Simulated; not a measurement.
ScBi (Fm-3m): phonons and vibrational spectra. The structure is cubic, space group Fm-3m (No. 225). Conventional cell: a = 5.941 Å, b = 5.941 Å, c = 5.941 Å, α = 90.00°, β = 90.00°, γ = 90.00°. Sc has 6 Bi at 2.97 Å nearest. Bi has 6 Sc at 2.97 Å nearest. Farther neighbours are not listed. The calculation used DFT PBEsol, scalar-relativistic, plane waves, PAW; PAW set soft_1, with cutoff 420 eV, 12×12×12 k-mesh, 4×4×4 q-mesh, Methfessel-Paxton occupations, smearing width 0.2 eV, PAW set soft 1 in one of its runs. The space group (within 0.01 Å) is Fm-3m. The volume per atom is 26.2 Å³. The electronic character is no gap on this mesh. The highest optical mode at the zone centre (no LO-TO term) is 195 cm⁻¹. The lowest optical zone-centre mode is 195 cm⁻¹. The lowest mode on the q mesh (acoustic modes at Γ apart) is 36.4 cm⁻¹, the highest frequency on the path or at a solved wavevector is 224 cm⁻¹ and the zero-point energy per atom is 24.1 meV. The heat capacity at 300 K is 24.0 J/(mol atoms K) and the vibrational entropy at 300 K is 40.8 J/(mol atoms K). The Debye temperature (second moment) is 266 K and the imaginary modes on the 4×4×4 q mesh are none. It took 2 runs, 6.5 min in all on 4 threads of Arm Neoverse V1, shared host (the runs of this entry). The structure is a minimum as far as tested: no mode is imaginary at the 8 irreducible wavevectors of the 4×4×4 mesh, and the softest away from the acoustic zeros lies at 36 cm⁻¹. The optical modes at Γ form one degenerate level at 195 cm⁻¹. With no gap, or one that is small against the smearing, the frequencies hang on the k mesh and the smearing, most of all near Kohn anomalies. Spin-orbit coupling is left out, which can matter for the heavy elements here. The PAW files were made for PBE and serve the other functionals too. These are harmonic frequencies at zero temperature: anharmonic shifts, linewidths and thermal expansion are left out.

```xyz
2
Lattice="0.0000 2.9704 2.9704 2.9704 0.0000 2.9704 2.9704 2.9704 0.0000" Properties=species:S:1:pos:R:3 pbc="T T T"
Sc    2.9704    2.9704    2.9704
Bi    0.0000    0.0000    0.0000
```

[Logs are printed without paths, hosts, clocks, repeated set-up lines and the standing remarks that a program may print on its own settings, such as how far it seeks lower states.]

[Hosts, paths, dates, database ids (printed as entryN), source tags and the programs' standing remarks are cut or masked in the printed files.]
